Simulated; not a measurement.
# EuCu2Sb2: parallel and opposed starts, part 2 of 2

Aim: find out whether EuCu2Sb2 carries moments, and which collinear order costs least.

Plane-wave spin-polarised DFT; first run at PBEsol with U = 6 eV on Eu f; each input names its own settings.

So far. Step 2 (Start 1: ferro ++): The run ends ferromagnetic, with moments up to 6.95 μB.

## (3) Start 2: antiferro q=(1/2,1/2,0) +−+−

Level of this step: PBEsol with U = 6 eV on Eu f; plane-wave spin-polarised DFT, collinear, default PAW files, self-consistent single point.

Wavevectors q are in fractions of the reciprocal vectors of the first cell as typed.

Opposed moments come next; the k mesh has the same density, so that energies compare.

This order needs a doubled cell of 20 atoms.

File input.yaml:

```yaml
crystal:
  lattice:
    - [8.9752, 0.0, 0.0]
    - [4.4876, 4.4876, 0.0]
    - [0.0, 0.0, 10.7779]
  atoms:
    - { symbol: Eu, position: [0.25, 0.0, 0.23705797], spin: 7.0 }
    - { symbol: Eu, position: [0.75, 0.0, 0.23705797], spin: -7.0 }
    - { symbol: Eu, position: [0.75, 0.5, 0.76294203], spin: 7.0 }
    - { symbol: Eu, position: [0.25, 0.5, 0.76294203], spin: -7.0 }
    - { symbol: Cu, position: [0.0, 0.0, 0.0] }
    - { symbol: Cu, position: [0.5, 0.0, 0.0] }
    - { symbol: Cu, position: [0.0, 0.5, 0.0] }
    - { symbol: Cu, position: [0.5, 0.5, 0.0] }
    - { symbol: Cu, position: [0.25, 0.0, 0.63265517] }
    - { symbol: Cu, position: [0.75, 0.0, 0.63265517] }
    - { symbol: Cu, position: [0.75, 0.5, 0.36734483] }
    - { symbol: Cu, position: [0.25, 0.5, 0.36734483] }
    - { symbol: Sb, position: [0.0, 0.0, 0.5] }
    - { symbol: Sb, position: [0.5, 0.0, 0.5] }
    - { symbol: Sb, position: [0.0, 0.5, 0.5] }
    - { symbol: Sb, position: [0.5, 0.5, 0.5] }
    - { symbol: Sb, position: [0.25, 0.0, 0.87027921] }
    - { symbol: Sb, position: [0.75, 0.0, 0.87027921] }
    - { symbol: Sb, position: [0.75, 0.5, 0.12972079] }
    - { symbol: Sb, position: [0.25, 0.5, 0.12972079] }
magnetization:
  spin_polarized: true
kpoints:
  mp_grid: { grid: [4, 8, 4] }
hamiltonian:
  xc: pbesol
  hubbard:
    sites: [{ species: Eu, l: f, u_eff: 6.0 }]
    projectors: ortho-atomic
scf:
  occupations: { method: fermi_dirac, width: 0.15 }
  lower_state_search: "off"
checkpoint:
  write: ground.run
  compress: false
  write_wavefunctions: false
  write_every: 100000
output:
  write_density: true
  write_potential: true
  elf: true
  volumetric_format: npy
```

The run is started by

```sh
$ dft run input.yaml --threads 8 --pin off --max-ram 16384MiB --backend cpu --events-out ev --progress --plain --runs-dir out
```

Numbers of over 12 decimals in the logs are rounded to 6 here.

The log of the run:

```text
[...]
Crystal: 20 atoms, lattice volume = 434.103 Å³
Basis set: ecut = 420 eV, 8449 PW (Γ)
Bands: 221, of which v1, the nominal top of the filled ones, is band 170 counted from 1 (169 counted from 0)
Symmetry: 8 space group operations
[...]
k-points: 39 of 128
[...]
Starting moments: Σ|m| = 28 μB on 4 of 20 sites
Starting magnetic order: antiferromagnet; a translation exchanges its spin sublattices: spin-degenerate at every k-point
[...]
SCF iter   1: F=—  HF=-138649.249704 eV  |F-HF|=—  |Δ(HF+E_count)|=         —  Δρ=2.07e-1 (↑2.07e-1 ↓2.07e-1)  dr2=1.80e2  dr2_m=1.19e2  M=0.000 μB ∫|m|=31.158 μB  β_m=1.00  ethr=3.10e-3  ⟨swp⟩=6.0  Hψ=32073  notcnv=0  defer=5
[...]
SCF iter  17: F=-138640.847754 eV  HF=-138640.847754 eV  |F-HF|=4.55e-8  |Δ(HF+E_count)|=   7.83e-9  Δρ=1.90e-6 (↑1.90e-6 ↓1.90e-6)  dr2=6.10e-8  dr2_m=2.61e-10  M=0.000 μB ∫|m|=28.533 μB  ethr=2.94e-11  ⟨swp⟩=14.0  Hψ=48590  notcnv=0
SCF 1, on 221 bands, converged in 17 iterations: F = -138640.847754 eV; the run's SCF on all bands comes behind
[...]
SCF converged after 17 iterations
Magnetization: 0.0000 μB (170.0000 up, 170.0000 down)
Absolute magnetization: 28.5534 μB (∫|ρ↑−ρ↓|, with the PAW one-centre terms)
[...]
Per-site moments (μB) at R_I (Å): [(6.948383, 1.393226), (-6.948383, 1.393226), (6.948383, 1.393226), (-6.948383, 1.393226), (-5.971371004960897e-17, 1.090544), (2.2850720378890155e-17, 1.090544), (2.824658322272131e-16, 1.090544), (-2.5695282824409743e-16, 1.090544), (-0.00017282, 1.056449), (0.00017282, 1.056449), (-0.00017282, 1.056449), (0.00017282, 1.056449), (-4.280589882796377e-17, 1.097499), (1.4989333582242955e-17, 1.097499), (2.044691589907095e-16, 1.097499), (-2.1610930500557328e-16, 1.097499), (0.000962524, 1.056449), (-0.000962524, 1.056449), (0.000962524, 1.056449), (-0.000962524, 1.056449)]
Free energy (F): -138640.847754 eV
[...]
Internal energy: -138640.442064 eV  (E = F + TS)
E sigma→0 (E₀):  -138640.644909 eV
Entropy (-TS):   -0.405690 eV (-20.284 meV/atom)
Fermi energy:    12.965704 eV
[...]
--- Band table (eV; the first three rows and the last of 78) ---
  k-point 0 ↑: bands = [... 166 lower, 12.9727, 12.9875, 12.9883, 13.4578, 13.4592, 13.5040, 14.5659, 14.9060, ... 47 higher]
  k-point 1 ↑: bands = [... 166 lower, 12.3824, 12.7802, 13.3255, 13.5338, 13.5479, 13.5492, 14.2574, 14.2858, ... 47 higher]
  k-point 2 ↑: bands = [... 166 lower, 11.7085, 12.7165, 13.5908, 13.6513, 13.6567, 13.6578, 13.9122, 13.9505, ... 47 higher]
  k-point 38 ↓: bands = [... 166 lower, 11.8100, 11.9180, 12.3144, 12.3151, 13.2236, 13.2641, 14.5307, 14.7850, ... 47 higher]
Bands: 225, of which v1, the nominal top of the filled ones, is band 170 counted from 1 (169 counted from 0)
[...]
SCF iter   3: F=-138640.847754 eV  HF=-138640.847754 eV  |F-HF|=5.73e-9  |Δ(HF+E_count)|=  9.31e-10  Δρ=8.19e-7 (↑8.19e-7 ↓8.19e-7)  dr2=1.32e-8  dr2_m=3.84e-10  M=0.000 μB ∫|m|=28.534 μB  ethr=4.38e-12  ⟨swp⟩=2.0  Hψ=24189  notcnv=0
SCF 2 converged in 3 iterations: F = -138640.847754 eV  dr2 = 1.32e-8
SCF converged after 20 iterations (17 of them on 221 bands)
Magnetization: 0.0000 μB (170.0000 up, 170.0000 down)
Absolute magnetization: 28.5534 μB (∫|ρ↑−ρ↓|, with the PAW one-centre terms)
[...]
Per-site moments (μB) at R_I (Å): [(6.948387, 1.393226), (-6.948387, 1.393226), (6.948387, 1.393226), (-6.948387, 1.393226), (6.160254947817927e-17, 1.090544), (-7.594270224631656e-17, 1.090544), (5.824367795377305e-16, 1.090544), (-6.428237194883984e-16, 1.090544), (-0.000172802, 1.056449), (0.000172802, 1.056449), (-0.000172802, 1.056449), (0.000172802, 1.056449), (1.3422652343748035e-17, 1.097499), (1.7536398147746842e-18, 1.097499), (2.485889538334475e-16, 1.097499), (-2.922259021933308e-16, 1.097499), (0.000962518, 1.056449), (-0.000962518, 1.056449), (0.000962518, 1.056449), (-0.000962518, 1.056449)]
Free energy (F): -138640.847754 eV
[...]
Internal energy: -138640.442064 eV  (E = F + TS)
E sigma→0 (E₀):  -138640.644909 eV
Entropy (-TS):   -0.405690 eV (-20.285 meV/atom)
Fermi energy:    12.965703 eV
[...]
--- Band table (eV; the first three rows and the last of 78) ---
  k-point 0 ↑: bands = [... 166 lower, 12.9727, 12.9875, 12.9883, 13.4578, 13.4592, 13.5040, 14.5659, 14.9060, ... 51 higher]
  k-point 1 ↑: bands = [... 166 lower, 12.3824, 12.7802, 13.3255, 13.5338, 13.5479, 13.5492, 14.2574, 14.2858, ... 51 higher]
  k-point 2 ↑: bands = [... 166 lower, 11.7085, 12.7165, 13.5908, 13.6513, 13.6567, 13.6578, 13.9122, 13.9505, ... 51 higher]
  k-point 38 ↓: bands = [... 166 lower, 11.8100, 11.9180, 12.3144, 12.3151, 13.2236, 13.2641, 14.5307, 14.7850, ... 51 higher]
Occupation matrices written to <dir>
```

The job ended after 1.7 min (8 threads of Intel Xeon Platinum 8559C (Emerald Rapids), shared host; peak memory 7.8 GiB).

Site moment by atom:

| atom | site moment (μB) |
| --- | --- |
| Eu1 | 6.95 |
| Eu2 | -6.95 |
| Eu3 | 6.95 |
| Eu4 | -6.95 |
| Cu5 | 0.00 |
| Cu6 | 0.00 |
| Cu7 | 0.00 |
| Cu8 | 0.00 |
| Cu9 | 0.00 |
| Cu10 | 0.00 |
| Cu11 | 0.00 |
| Cu12 | 0.00 |
| Sb13 | 0.00 |
| Sb14 | 0.00 |
| Sb15 | 0.00 |
| Sb16 | 0.00 |
| Sb17 | 0.00 |
| Sb18 | 0.00 |
| Sb19 | 0.00 |
| Sb20 | 0.00 |

The run ends antiferromagnetic, with moments up to 6.95 μB, 0.100 meV an atom above the first run in free energy.

## (4) Start 3: antiferro +−

A self-consistent run from these starting moments shows which magnetic state they lead to.

input.yaml, the sections that differ from step 3:

```yaml
crystal:
  lattice:
    - [4.4876, 0.0, 0.0]
    - [0.0, 4.4876, 0.0]
    - [0.0, 0.0, 10.7779]
  atoms:
    - { symbol: Eu, position: [0.5, 0.0, 0.23705797], spin: 7.0 }
    - { symbol: Eu, position: [0.0, 0.5, 0.76294203], spin: -7.0 }
    - { symbol: Cu, position: [0.0, 0.0, 0.0] }
    - { symbol: Cu, position: [0.5, 0.5, 0.0] }
    - { symbol: Cu, position: [0.5, 0.0, 0.63265517] }
    - { symbol: Cu, position: [0.0, 0.5, 0.36734483] }
    - { symbol: Sb, position: [0.0, 0.0, 0.5] }
    - { symbol: Sb, position: [0.5, 0.5, 0.5] }
    - { symbol: Sb, position: [0.5, 0.0, 0.87027921] }
    - { symbol: Sb, position: [0.0, 0.5, 0.12972079] }
kpoints:
  mp_grid: { grid: [8, 8, 4] }
# magnetization, hamiltonian, scf, checkpoint: as in step 3
# output: removed
```

The log of the run:

```text
[...]
Crystal: 10 atoms, lattice volume = 217.051 Å³
Basis set: ecut = 420 eV, 4269 PW (Γ)
Bands: 111, of which v1, the nominal top of the filled ones, is band 85 counted from 1 (84 counted from 0)
Symmetry: 8 space group operations
[...]
k-points: 45 of 256 (time reversal used)
[...]
Starting moments: Σ|m| = 14 μB on 2 of 10 sites
[...]
k-point 1 ↑: bands = [... 81 lower, 12.3827, 12.7537, 13.3622, 13.5363, 13.5468, 13.5468, 14.7174, 14.8275, ... 24 higher]
  k-point 2 ↑: bands = [... 81 lower, 11.7102, 12.6996, 13.6033, 13.6540, 13.6540, 13.6810, 14.2433, 14.5995, ... 24 higher]
  k-point 44 ↓: bands = [... 81 lower, 11.0234, 11.0298, 11.0306, 11.0306, 13.7988, 14.0677, 15.7385, 15.7385, ... 24 higher]
Occupation matrices written to <dir>
[key lines of the parts left out:]
SCF converged after 21 iterations (18 of them on 111 bands)
Magnetization: -0.0000 μB (85.0000 up, 85.0000 down)
Free energy (F): -69320.427801 eV
Fermi energy:    12.966074 eV
```

Run time: 71 s. Hardware: 8 threads; peak memory 2.6 GiB; 8.7 min of CPU time.

Site moment by atom:

| atom | site moment (μB) |
| --- | --- |
| Eu1 | 6.95 |
| Eu2 | -6.95 |
| Cu3 | 0.00 |
| Cu4 | 0.00 |
| Cu5 | 0.01 |
| Cu6 | -0.01 |
| Sb7 | 0.00 |
| Sb8 | 0.00 |
| Sb9 | 0.01 |
| Sb10 | -0.01 |

The run ends antiferromagnetic, with moments up to 6.95 μB, 0.292 meV an atom below the first run in free energy.

## (5) Run 4 (antiferro q=(0,1/2,0) +−+−)

The density is converged from the given moments; the state reached depends on that start.

This order needs a doubled cell of 20 atoms.

input.yaml, the sections that differ from step 4:

```yaml
crystal:
  lattice:
    - [4.4876, 0.0, 0.0]
    - [0.0, 8.9752, 0.0]
    - [0.0, 0.0, 10.7779]
  atoms:
    - { symbol: Eu, position: [0.5, 0.0, 0.23705797], spin: 7.0 }
    - { symbol: Eu, position: [0.5, 0.5, 0.23705797], spin: -7.0 }
    - { symbol: Eu, position: [0.0, 0.25, 0.76294203], spin: 7.0 }
    - { symbol: Eu, position: [0.0, 0.75, 0.76294203], spin: -7.0 }
    - { symbol: Cu, position: [0.0, 0.0, 0.0] }
    - { symbol: Cu, position: [0.0, 0.5, 0.0] }
    - { symbol: Cu, position: [0.5, 0.25, 0.0] }
    - { symbol: Cu, position: [0.5, 0.75, 0.0] }
    - { symbol: Cu, position: [0.5, 0.0, 0.63265517] }
    - { symbol: Cu, position: [0.5, 0.5, 0.63265517] }
    - { symbol: Cu, position: [0.0, 0.25, 0.36734483] }
    - { symbol: Cu, position: [0.0, 0.75, 0.36734483] }
    - { symbol: Sb, position: [0.0, 0.0, 0.5] }
    - { symbol: Sb, position: [0.0, 0.5, 0.5] }
    - { symbol: Sb, position: [0.5, 0.25, 0.5] }
    - { symbol: Sb, position: [0.5, 0.75, 0.5] }
    - { symbol: Sb, position: [0.5, 0.0, 0.87027921] }
    - { symbol: Sb, position: [0.5, 0.5, 0.87027921] }
    - { symbol: Sb, position: [0.0, 0.25, 0.12972079] }
    - { symbol: Sb, position: [0.0, 0.75, 0.12972079] }
kpoints:
  mp_grid: { grid: [8, 4, 4] }
# magnetization, hamiltonian, scf, checkpoint: as in step 4
```

The log of the run:

```text
[...]
Crystal: 20 atoms, lattice volume = 434.103 Å³
Basis set: ecut = 420 eV, 8487 PW (Γ)
Bands: 221, of which v1, the nominal top of the filled ones, is band 170 counted from 1 (169 counted from 0)
Symmetry: 4 space group operations
[...]
k-points: 50 of 128
[...]
Starting moments: Σ|m| = 28 μB on 4 of 20 sites
[...]
k-point 1 ↑: bands = [... 166 lower, 12.3906, 12.6542, 12.6546, 12.7820, 13.3244, 13.5407, 13.5430, 13.5477, ... 51 higher]
  k-point 2 ↑: bands = [... 166 lower, 12.6873, 12.7211, 12.7230, 12.7233, 13.6111, 13.6423, 13.6503, 13.6555, ... 51 higher]
  k-point 49 ↓: bands = [... 166 lower, 11.6679, 11.6679, 11.8027, 11.8027, 14.3247, 14.3247, 14.5328, 14.5328, ... 51 higher]
Occupation matrices written to <dir>
[key lines of the parts left out:]
SCF converged after 20 iterations (17 of them on 221 bands)
Magnetization: 0.0000 μB (170.0000 up, 170.0000 down)
Free energy (F): -138640.852400 eV
Fermi energy:    12.964615 eV
```

Elapsed: 2 min, on 8 threads; peak memory 9 GiB.

The run ends antiferromagnetic, with moments up to 6.95 μB, 0.132 meV an atom below the first run in free energy.

## (6) Order 5, typed as antiferro q=(0,0,1/2) +−−+

This order needs a doubled cell of 20 atoms.

This run holds the same structure in another cell (b 8.975 → 4.488 Å, c 10.778 → 21.556 Å).

input.yaml, the sections that differ from step 5:

```yaml
crystal:
  lattice:
    - [4.4876, 0.0, 0.0]
    - [0.0, 4.4876, 0.0]
    - [0.0, 0.0, 21.5558]
  atoms:
    - { symbol: Eu, position: [0.5, 0.0, 0.118528985], spin: 7.0 }
    - { symbol: Eu, position: [0.5, 0.0, 0.618528985], spin: -7.0 }
    - { symbol: Eu, position: [0.0, 0.5, 0.381471015], spin: -7.0 }
    - { symbol: Eu, position: [0.0, 0.5, 0.881471015], spin: 7.0 }
    - { symbol: Cu, position: [0.0, 0.0, 0.0] }
    - { symbol: Cu, position: [0.0, 0.0, 0.5] }
    - { symbol: Cu, position: [0.5, 0.5, 0.0] }
    - { symbol: Cu, position: [0.5, 0.5, 0.5] }
    - { symbol: Cu, position: [0.5, 0.0, 0.316327585] }
    - { symbol: Cu, position: [0.5, 0.0, 0.816327585] }
    - { symbol: Cu, position: [0.0, 0.5, 0.183672415] }
    - { symbol: Cu, position: [0.0, 0.5, 0.683672415] }
    - { symbol: Sb, position: [0.0, 0.0, 0.25] }
    - { symbol: Sb, position: [0.0, 0.0, 0.75] }
    - { symbol: Sb, position: [0.5, 0.5, 0.25] }
    - { symbol: Sb, position: [0.5, 0.5, 0.75] }
    - { symbol: Sb, position: [0.5, 0.0, 0.435139605] }
    - { symbol: Sb, position: [0.5, 0.0, 0.935139605] }
    - { symbol: Sb, position: [0.0, 0.5, 0.064860395] }
    - { symbol: Sb, position: [0.0, 0.5, 0.564860395] }
kpoints:
  mp_grid: { grid: [8, 8, 2] }
# magnetization, hamiltonian, scf, checkpoint: as in step 5
```

The log of the run:

```text
[...]
Crystal: 20 atoms, lattice volume = 434.103 Å³
Basis set: ecut = 420 eV, 8521 PW (Γ)
Bands: 221, of which v1, the nominal top of the filled ones, is band 170 counted from 1 (169 counted from 0)
Symmetry: 16 space group operations
[...]
k-points: 30 of 128
[...]
Starting moments: Σ|m| = 28 μB on 4 of 20 sites
[...]
k-point 1 ↑: bands = [... 166 lower, 13.2106, 13.4847, 13.5041, 13.5041, 13.5105, 13.5594, 13.5899, 13.5899, ... 51 higher]
  k-point 2 ↑: bands = [... 166 lower, 13.0177, 13.2068, 13.3312, 13.4681, 13.4947, 13.6748, 13.9761, 14.0440, ... 51 higher]
  k-point 29 ↓: bands = [... 166 lower, 11.0428, 11.0428, 11.0435, 11.0435, 14.1841, 14.1841, 14.3685, 14.3685, ... 51 higher]
Occupation matrices written to <dir>
[key lines of the parts left out:]
SCF converged after 20 iterations (17 of them on 221 bands)
Magnetization: 0.0000 μB (170.0000 up, 170.0000 down)
Free energy (F): -138640.854472 eV
Fermi energy:    12.964832 eV
```

It took 78 s on 8 threads; peak memory 6.8 GiB; 9.8 min of CPU time.

The run ends antiferromagnetic, with moments up to 6.95 μB, 0.236 meV an atom below the first run in free energy.

## (7) The states side by side

Lowest of the starts tried; no proof of the ground state. Ranking, by row:

| typed order | final state | order kept | energy over the lowest (meV an atom) | energy (meV a magnetic atom) | largest moment (μB) | net moment (μB a cell) | atoms |
| --- | --- | --- | --- | --- | --- | --- | --- |
| antiferro +- | antiferromagnetic | yes | 0 | 0 | 6.952 | 0 | 10 |
| antiferro q=(0,0,1/2) +--+ | antiferromagnetic | yes | 0.056 | 0.282 | 6.95 | 0 | 20 |
| antiferro q=(0,1/2,0) +-+- | antiferromagnetic | yes | 0.16 | 0.801 | 6.951 | 0 | 20 |
| ferro ++ | ferromagnetic | yes | 0.292 | 1.462 | 6.946 | 14.01 | 10 |
| antiferro q=(1/2,1/2,0) +-+- | antiferromagnetic | yes | 0.392 | 1.962 | 6.948 | 0 | 20 |

## (8) Check by the couplings

Couplings from a run on the lowest state (constrained moments), the nearest shells, then any above a tenth of the largest J:

| pair | distance (Å) | mean J (meV) | range within the shell (meV) |
| --- | --- | --- | --- |
| Eu–Eu | 4.49 | 0.181 | 0 |
| Eu–Eu | 6.02 | 0.0602 | 0 |
| Eu–Eu | 6.35 | -0.0565 | 0 |
| Eu–Eu | 6.50 | -0.0384 | 0 |
| Eu–Eu | 8.74 | -0.0200 | 0 |
| Eu–Eu | 8.98 | -0.00845 | 0 |
| Eu–Eu | 9.08 | -0.0527 | 0 |
| Eu–Eu | 10.03 | 0.00134 | 0 |
| Eu–Eu | 10.80 | -0.0575 | 0 |

With E = −Σ J e·e over ordered pairs, summed pair by pair out to 11.08 Å, the orders cost (meV a magnetic atom):

| typed order | self-consistent | from the couplings |
| --- | --- | --- |
| antiferro +- | 0.0 | 0.0 |
| antiferro q=(0,0,1/2) +--+ | 0.3 | 0.3 |
| antiferro q=(0,1/2,0) +-+- | 0.8 | 1.1 |
| ferro ++ | 1.5 | 1.6 |
| antiferro q=(1/2,1/2,0) +-+- | 2.0 | 2.3 |

## (9) Summary of results

```yaml
lowest_state_found: antiferromagnetic (typed antiferro +−)
largest_site_moment_in_that_state: 6.95 μB
net_moment_a_cell_in_that_state: 0 μB
next_state: antiferromagnetic, 0.282 meV a magnetic atom higher
```

What this shows: Of the runs that finished, the antiferromagnetic state from the start «antiferro +−» lies lowest, with moments up to 6.95 μB, 0.28 meV a magnetic atom below the next, another antiferromagnetic state. The two lowest states lie so close that the mesh, the functional or spin–orbit coupling could swap them. The moments on Eu change by no more than 1 % between the orders, so they keep their size. The couplings rank the orders as the self-consistent runs do; the largest miss is 0.293 meV, on an order at 1.96 meV. These are free energies at a smearing of 0.15 eV; extrapolated to zero width the step to the next state is 0.387 meV a magnetic atom.

Caveats: Only free energies at a smearing of 0.15 eV are compared; with states at the Fermi level the differences shift at zero width. Only 5 distinct collinear end states were compared; further patterns, canted and longer-period orders are not in the ranking. The cell is a database entry; whether it is the phase that this substance takes at low temperature was not checked, so the results belong to this structure alone. The program's own search for lower states was off in the run that this rests on. The 4f shell is half filled, so it carries no orbital moment to first order.

[Logs and program files are shortened in this print: banners, set-up blocks, solver, clock and traceback lines can be left out without a mark of their own.]

[Logs are printed without paths, hosts, clocks, repeated set-up lines and the standing remarks that a program may print on its own settings, such as how far it seeks lower states.]

[Hosts, paths, dates, database ids (printed as entryN), source tags and the programs' standing remarks are cut or masked in the printed files.]

[Where a cell is said to come from a database of computed structures, the database is the Materials Project.]
